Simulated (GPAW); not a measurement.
**CdBr2: G0W0 on several meshes in GPAW**

Aim: the GW shift of CdBr2 against the k mesh.

Calculated with GPAW 26.7.0; LDA and many-body steps on it, plane waves.

The database entry behind the starting cell has ideal inner coordinates that were not refined, so it need not match the best structure at ambient conditions.

### Step 1. The structure

The cell holds 3 atoms: 1 Cd and 2 Br. Its edges and angles: a = 3.985 Å, b = 3.985 Å, c = 14.100 Å, α = 90.0°, β = 90.0°, γ = 120.0°. It derives from CdBr2. Vacuum lies along c.

Coordinates:

```
Cd Br
1.0
     3.98500    0.00000    0.00000
    -1.99250    3.45111    0.00000
     0.00000    0.00000   14.10000
Cd Br
1 2
Direct
  0.33333 0.66667 0.50000
  0.66667 0.33333 0.61136
  0.00000 0.00000 0.38864
```

### Step 2. Empty states on the mesh, 9×9×1 mesh, 325 bands

This step: GPAW 26.7.0; DFT, LDA, plane waves, PAW.

The sums over transitions need many empty states on a uniform mesh; this step solves for them.

Input file run.py:

```python
import json
import numpy as np
from gpaw.mpi import world
from gpaw import GPAW

calc = GPAW('gs.gpw').fixed_density(kpts={'size': (9, 9, 1), 'gamma': True},
    parallel={'domain': 1, 'band': 1},
    txt='nscf.txt')
calc.diagonalize_full_hamiltonian(nbands=325)
calc.write('full.gpw', mode='all')
res = {}
kpts = calc.get_ibz_k_points()
res['kpts'] = kpts
res['eigenvalues'] = [calc.get_eigenvalues(kpt=k) for k in range(len(kpts))]
res['n_electrons'] = calc.get_number_of_electrons()

if world.rank == 0:
    with open('result.json', 'w') as f:
        json.dump(res, f, default=lambda x: x.tolist())
```

Launch:

```bash
> mpirun -n 4 gpaw python run.py
```

Numbers of over 12 decimals in the logs are rounded to 6 here.

Output:

```text
Diagonalizing LCAO Hamiltonian
Converting LCAO to pw mode
convergence criteria:
- Maximum integral of absolute [eigenst]ate change: 4e-08 eV^2 / valence electron
maximum number of iterations: 100

SCF iterations
|iter     |     time |      energy | eigst |  dens |
|iter:   1|  |             | +0.43 |       |
|iter:   2|  |             | -0.57 |       |
|iter:   3|  |             | -0.84 |       |
[...]
|iter:  10|  |             | -6.70 |       |
|iter:  11|  |             | -7.20 |       |
|iter:  12|  |             | -7.74c|       |
SCF steps: 12
  __  _  _
 | _ |_)|_||  |
 |__||  | ||/\| - 26.7.0

Input parameters:
  mode=PW(ecut=450.000000),
  convergence={'density': 1e-06, 'bands': -3},
  gpts=array([20, 20, 70]),
  kpts=MonkhorstPack(size=(9, 9, 1), gamma=True),
  maxiter=100,
  nbands=20,
  occupations=Occupations(name='fermi-dirac', width=0.001, fixmagmom=False),
  parallel={'domain': 1, 'band': 1},
  xc=XC(name='LDA')
Matrix size: 4181x4181
# Writing to full.gpw (mode='all')
  [... matrices ...]

timing:  # [seconds]
  Total: 203.587  # ━━━━━━━━━━━━━━━━━━━━━━━━━━━━━━━━━━━━━━━━━━━━━━━━━━━━━━━━━
```

Wall time 3.5 min (4 MPI ranks of Arm Neoverse V1, shared host); peak memory 6.7 GiB.

This step gave:

| Quantity | Value |
| --- | --- |
| gap | 3.098 eV |
| k of the valence top | 0, 0, 0 |
| k of the conduction bottom | 0, 0, 0 |
| least direct gap | 3.098 eV |
| k points computed | 12 |
| lowest point of the top converged band, above the valence top | 80.0814 eV |

On this mesh the gap is 3.098 eV.

### Step 3. 9×9×1

Now the one-shot GW correction: screening in the RPA, then the self-energy of the levels asked for.

This step: G0W0 on LDA, plane waves, PAW.

Input file run.py:

```python
import json
import numpy as np
from gpaw.mpi import world
from gpaw.response.g0w0 import G0W0

gw = G0W0('full.gpw',
    filename='gw',
    kpts=[0],
    bands=(11, 15),
    ecut=48,
    nbands=146,
    truncation='2D',
    integrate_gamma='sphere',
    q0_correction=True,
    frequencies={'type': 'nonlinear', 'domega0': 0.15, 'omega2': 15.0},
    eta=0.1,
    nblocksmax=True)
gw.calculate()
res = {mode: {k: v for k, v in r.items() if k != 'sigma_eskwn'}
       for mode, r in gw.all_results.items()}

if world.rank == 0:
    with open('result.json', 'w') as f:
        json.dump(res, f, default=lambda x: x.tolist())
```

Launch:

```bash
> mpirun -n 4 gpaw python run.py
```

Output:

```text
Using integrator: PointIntegrator
NonLinearFrequencyDescriptor(from 0.000 to 61.556 eV, 153 points)
Nonperiodic BCs:  [False False  True]
Using integrator: PointIntegrator
NonLinearFrequencyDescriptor(from 0.000 to 61.556 eV, 153 points)
Nonperiodic BCs:  [False False  True]
Applying analytical 2D correction to W:
    Evaluating Gamma point contribution to W on a 15x15x1 grid
  ___  _ _ _
 |   || | | |
 | | || | | |
 |__ ||_____|
 |___|

BZ k-points: Symmetries present (total): 6

  [... matrices ...]
81 k-points: 9 x 9 x 1 Monkhorst-Pack grid
12 k-points in the irreducible part of the Brillouin zone
       k-points in crystal coordinates                weights
   0:     0.00000000    0.00000000    0.00000000          1/81
   1:     0.11111111    0.00000000    0.00000000          6/81
   2:     0.22222222   -0.11111111    0.00000000          6/81
   3:     0.22222222    0.00000000    0.00000000          6/81
   4:     0.33333333   -0.11111111    0.00000000         12/81
   5:     0.33333333    0.00000000    0.00000000          6/81
   6:     0.33333333    0.33333333    0.00000000          2/81
   7:     0.44444444   -0.22222222    0.00000000          6/81
   8:     0.44444444   -0.11111111    0.00000000         12/81
   9:     0.44444444    0.00000000    0.00000000          6/81
          ...
  11:     0.44444444    0.44444444    0.00000000          6/81

Distributing spins, k-points and bands (1 x 1 x 4) over 1 process
Number of blocks: 4

Quasi particle states:
k-points (IBZ indices): [0]
Band range: (11, 15)
  [... matrices ...]
Computational parameters:
Plane wave cut-off: 48 eV
Number of bands: 146
Coulomb cutoff: 2D
Broadening: 0.1 eV

fxc modes: GW
Kernel: RPA
Using full-frequency real axis integration
Summing all q:

Calculating screened Coulomb potential
2D Coulomb truncation
NonLinearFrequencyDescriptor(from 0.000 to 61.556 eV, 153 points)
Removing empty qpoint cache files...

Calculating chi0 body with:
    Ground state adapter containing:
    Number of spins: 1
    Number of kpoints: 81
    Number of irreducible kpoints: 12
    Number of completely occupied states: 13
    Number of partially occupied states: 13
    Occupied states memory: 5.55419921875 M / cpu

    Linear response parametrization:
    q_c: [0.0, 0.0, 0.0]
    Number of frequency points: 153
    Planewave cutoff: 48.0
    Number of bands: 146
    Number of planewaves: 135
    Broadening (eta): 0.1
    comm.size: 4
    kncomm.size: 1
    blockcomm.size: 4

    Memory estimate of potentially large arrays:
        chi0_wGG: 10.636997 M / cpu
Integrating chi0 body.

Symmetries of q_c:
    Direct symmetries (Uq -> q): 6
    Indirect symmetries (TUq -> q): 6
In total 12 allowed symmetries.

  [... matrices ...]
12 groups of equivalent kpoints. 85.185185% reduction.

Integral kind: spectral function
Integrating chi0 head and wings.

Symmetries of q_c:
    Direct symmetries (Uq -> q): 6
    Indirect symmetries (TUq -> q): 6
In total 12 allowed symmetries.

  [... matrices ...]
12 groups of equivalent kpoints. 85.185185% reduction.

Integral kind: spectral function wings

Calculating chi0 body with:
    Ground state adapter containing:
    Number of spins: 1
    Number of kpoints: 81
    Number of irreducible kpoints: 12
    Number of completely occupied states: 13
    Number of partially occupied states: 13
    Occupied states memory: 5.55419921875 M / cpu

[... the further q-points ...]

Results:
f:      Occupation numbers
eps:     KS-eigenvalues [eV]
vxc:     KS vxc [eV]
exx:     Exact exchange [eV]
sigma:   Self-energies [eV]
dsigma:  Self-energy derivatives
Z:       Renormalization factors
qp:      QP-energies [eV]

k-point 0 (0): (0.000, 0.000, 0.000)                GW
band       f     eps     vxc     exx   sigma  dsigma       Z      qp
                                                                   GW
  11   1.000  -3.495 -18.238 -21.449   2.194  -0.282   0.780  -4.288
  12   1.000  -3.495 -18.238 -21.449   2.194  -0.282   0.780  -4.288
  13   0.000  -0.397 -13.804  -9.584  -2.280  -0.209   0.827   1.207
  14   0.000   1.595 -10.460  -5.941  -2.806  -0.201   0.832   3.020
```

It took 2.4 min on 4 MPI ranks; peak memory 2.2 GiB; 9.5 min of CPU time.

This step gave:

```
G0W0 gap on the points computed              : 5.495 eV
least direct G0W0 gap on the computed points : 5.495 eV
Z at the valence top                         : 0.7802
Z at the conduction bottom                   : 0.8268
starting gap on the mesh                     : 3.098 eV
k of the valence top                         : 0, 0, 0
k of the conduction bottom                   : 0, 0, 0
```

The gap on the mesh goes from 3.10 eV to 5.50 eV, a correction of +2.40 eV.

### Step 4. Empty states on the mesh, 6×6×1 mesh, 156 bands

This step: DFT, LDA, plane waves, PAW.

Input file run.py:

```python
import json
import numpy as np
from gpaw.mpi import world
from gpaw import GPAW

calc = GPAW('gs.gpw').fixed_density(kpts={'size': (6, 6, 1), 'gamma': True},
    nbands=182,
    convergence={'bands': 156},
    update_fermi_level=True,
    txt='nscf.txt')
calc.write('full.gpw', mode='all')
res = {}
kpts = calc.get_ibz_k_points()
res['kpts'] = kpts
res['eigenvalues'] = [calc.get_eigenvalues(kpt=k) for k in range(len(kpts))]
res['n_electrons'] = calc.get_number_of_electrons()

if world.rank == 0:
    with open('result.json', 'w') as f:
        json.dump(res, f, default=lambda x: x.tolist())
```

Launch:

```bash
> mpirun -n 4 gpaw python run.py
```

Output:

```text
Diagonalizing LCAO Hamiltonian
Converting LCAO to pw mode
convergence criteria:
- Maximum integral of absolute [eigenst]ate change: 4e-08 eV^2 / valence electron
maximum number of iterations: 100

SCF iterations
|iter     |     time |      energy | eigst |  dens |
|iter:   1|  |             | +4.17 |       |
|iter:   2|  |             | +2.94 |       |
|iter:   3|  |             | +1.81 |       |
[...]
|iter:  15|  |             | -6.99 |       |
|iter:  16|  |             | -7.34 |       |
|iter:  17|  |             | -7.63c|       |
SCF steps: 17
  __  _  _
 | _ |_)|_||  |
 |__||  | ||/\| - 26.7.0

Input parameters:
  mode=PW(ecut=450.000000),
  convergence={'bands': 156},
  gpts=array([20, 20, 70]),
  kpts=MonkhorstPack(size=(6, 6, 1), gamma=True),
  maxiter=100,
  nbands=182,
  occupations=Occupations(name='fermi-dirac', width=0.001, fixmagmom=False),
  parallel={},
  xc=XC(name='LDA')
# Writing to full.gpw (mode='all')
  [... matrices ...]

timing:  # [seconds]
  Total: 0.048  # ━━━━━━━━━━━━━━━━━━━━━━━━━━━━━━━━━━━━━━━━━━━━━━━━━━━━━━━━━━━
```

The job ended after 48 s (4 MPI ranks; peak memory 0.98 GiB; 3.2 min of CPU time).

Numbers from this step:

* gap: 3.098 eV
* k of the valence top: 0, 0, 0
* k of the conduction bottom: 0, 0, 0
* least direct gap: 3.098 eV
* k points computed: 7
* lowest point of the top converged band, above the valence top: 49.11 eV

On this mesh the gap is 3.098 eV.

### Step 5. 6×6×1

This step: G0W0 on LDA, plane waves, PAW.

Input file run.py:

```python
import json
import numpy as np
from gpaw.mpi import world
from gpaw.response.g0w0 import G0W0

gw = G0W0('full.gpw',
    filename='gw',
    kpts=[0],
    bands=(11, 15),
    ecut=48,
    nbands=146,
    truncation='2D',
    integrate_gamma='sphere',
    q0_correction=True,
    frequencies={'type': 'nonlinear', 'domega0': 0.15, 'omega2': 15.0},
    eta=0.1,
    nblocksmax=True)
gw.calculate()
res = {mode: {k: v for k, v in r.items() if k != 'sigma_eskwn'}
       for mode, r in gw.all_results.items()}

if world.rank == 0:
    with open('result.json', 'w') as f:
        json.dump(res, f, default=lambda x: x.tolist())
```

Launch:

```bash
> mpirun -n 4 gpaw python run.py
```

Output:

```text
Using integrator: PointIntegrator
NonLinearFrequencyDescriptor(from 0.000 to 62.662 eV, 154 points)
Nonperiodic BCs:  [False False  True]
Using integrator: PointIntegrator
NonLinearFrequencyDescriptor(from 0.000 to 62.662 eV, 154 points)
Nonperiodic BCs:  [False False  True]
Applying analytical 2D correction to W:
    Evaluating Gamma point contribution to W on a 23x23x1 grid
  ___  _ _ _
 |   || | | |
 | | || | | |
 |__ ||_____|
 |___|

BZ k-points: Symmetries present (total): 6

  [... matrices ...]
36 k-points: 6 x 6 x 1 Monkhorst-Pack grid + [1/12,1/12,0.000000]
7 k-points in the irreducible part of the Brillouin zone
       k-points in crystal coordinates                weights
   0:     0.00000000    0.00000000    0.00000000          1/36
   1:     0.16666667    0.00000000    0.00000000          6/36
   2:     0.33333333   -0.16666667    0.00000000          6/36
   3:     0.33333333    0.00000000    0.00000000          6/36
   4:     0.33333333    0.33333333    0.00000000          2/36
   5:     0.50000000    0.33333333    0.00000000         12/36
   6:     0.50000000    0.50000000    0.00000000          3/36

Distributing spins, k-points and bands (1 x 1 x 4) over 1 process
Number of blocks: 4

Quasi particle states:
k-points (IBZ indices): [0]
Band range: (11, 15)
  [... matrices ...]
Computational parameters:
Plane wave cut-off: 48 eV
Number of bands: 146
Coulomb cutoff: 2D
Broadening: 0.1 eV

fxc modes: GW
Kernel: RPA
Using full-frequency real axis integration
Summing all q:

Calculating screened Coulomb potential
2D Coulomb truncation
NonLinearFrequencyDescriptor(from 0.000 to 62.662 eV, 154 points)
Removing empty qpoint cache files...

Calculating chi0 body with:
    Ground state adapter containing:
    Number of spins: 1
    Number of kpoints: 36
    Number of irreducible kpoints: 7
    Number of completely occupied states: 13
    Number of partially occupied states: 13
    Occupied states memory: 5.55419921875 M / cpu

    Linear response parametrization:
    q_c: [1.3877787807814457e-17, 1.3877787807814457e-17, 0.0]
    Number of frequency points: 154
    Planewave cutoff: 48.0
    Number of bands: 146
    Number of planewaves: 135
    Broadening (eta): 0.1
    comm.size: 4
    kncomm.size: 1
    blockcomm.size: 4

    Memory estimate of potentially large arrays:
        chi0_wGG: 10.706520 M / cpu
Integrating chi0 body.

Symmetries of q_c:
    Direct symmetries (Uq -> q): 6
    Indirect symmetries (TUq -> q): 6
In total 12 allowed symmetries.

  [... matrices ...]
7 groups of equivalent kpoints. 80.555556% reduction.

Integral kind: spectral function
Integrating chi0 head and wings.

Symmetries of q_c:
    Direct symmetries (Uq -> q): 6
    Indirect symmetries (TUq -> q): 6
In total 12 allowed symmetries.

  [... matrices ...]
7 groups of equivalent kpoints. 80.555556% reduction.

Integral kind: spectral function wings

Calculating chi0 body with:
    Ground state adapter containing:
    Number of spins: 1
    Number of kpoints: 36
    Number of irreducible kpoints: 7
    Number of completely occupied states: 13
    Number of partially occupied states: 13
[... the further q-points ...]

Results:
f:      Occupation numbers
eps:     KS-eigenvalues [eV]
vxc:     KS vxc [eV]
exx:     Exact exchange [eV]
sigma:   Self-energies [eV]
dsigma:  Self-energy derivatives
Z:       Renormalization factors
qp:      QP-energies [eV]

k-point 0 (0): (0.000, 0.000, 0.000)                GW
band       f     eps     vxc     exx   sigma  dsigma       Z      qp
                                                                   GW
  11   1.000  -3.495 -18.238 -21.454   2.185  -0.279   0.782  -4.301
  12   1.000  -3.495 -18.238 -21.454   2.185  -0.279   0.782  -4.301
  13   0.000  -0.397 -13.804  -9.575  -2.277  -0.222   0.818   1.200
  14   0.000   1.595 -10.460  -5.935  -2.804  -0.213   0.824   3.013
```

Elapsed: 42 s, on 4 MPI ranks; peak memory 1.6 GiB; 2.8 min of CPU time.

This step gave:

* G0W0 gap on the points computed: 5.501 eV
* least direct G0W0 gap on the computed points: 5.501 eV
* Z at the valence top: 0.7821
* Z at the conduction bottom: 0.8184
* starting gap on the mesh: 3.098 eV
* k of the valence top: 0, 0, 0
* k of the conduction bottom: 0, 0, 0

Against G0W0 in GPAW (9×9×1 mesh, 146 bands, screening to 48 eV, full frequency, Hilbert transform), the gap moves by +0.006 eV.

### Step 6. Side by side

Times are wall times on 4 MPI ranks of Arm Neoverse V1, shared host, good to a factor of about two.

```
  run   mesh  bands  screening cutoff (eV)  DFT gap (eV)  gap on the mesh (eV)  direct (eV)     time
9×9×1  9×9×1    146                     48         3.098                 5.495        5.495  2.4 min
6×6×1  6×6×1    146                     48         3.098                 5.501        5.501     42 s
```

### Step 7. Outcome

| Quantity | Value |
| --- | --- |
| 9×9×1 | 5.495 eV |
| 6×6×1 | 5.501 eV |
| known limits | not at the basis limit; no spin-orbit coupling |

What this shows: 6×6×1: +0.006 eV against 9×9×1. Bands and cutoff are finite, so the gap is not at the basis limit. The miss can reach some tenths of an eV and take either sign; the mesh is an error of its own. These stock PAW sets were not made for GW; the filled d or f shell of Br lies in the frozen core, which bears on start and correction. In the G0W0 runs levels were corrected at 1 k point alone, so a gap called «on the mesh» is the least over those, and an edge elsewhere would be missed. The many-body steps are scalar-relativistic: spin-orbit coupling is not in them.

[Paths, hosts, dates, memory and timing lines, banners, echoed tables and standing remarks are left out of the program output.]

[Logs are printed without paths, hosts, clocks, repeated set-up lines and the standing remarks that a program may print on its own settings, such as how far it seeks lower states.]

[Runs of the session that timed out or met a known fault of the program may be left out.]

[Hosts, paths, dates, database ids (printed as entryN), source tags and the programs' standing remarks are cut or masked in the printed files.]
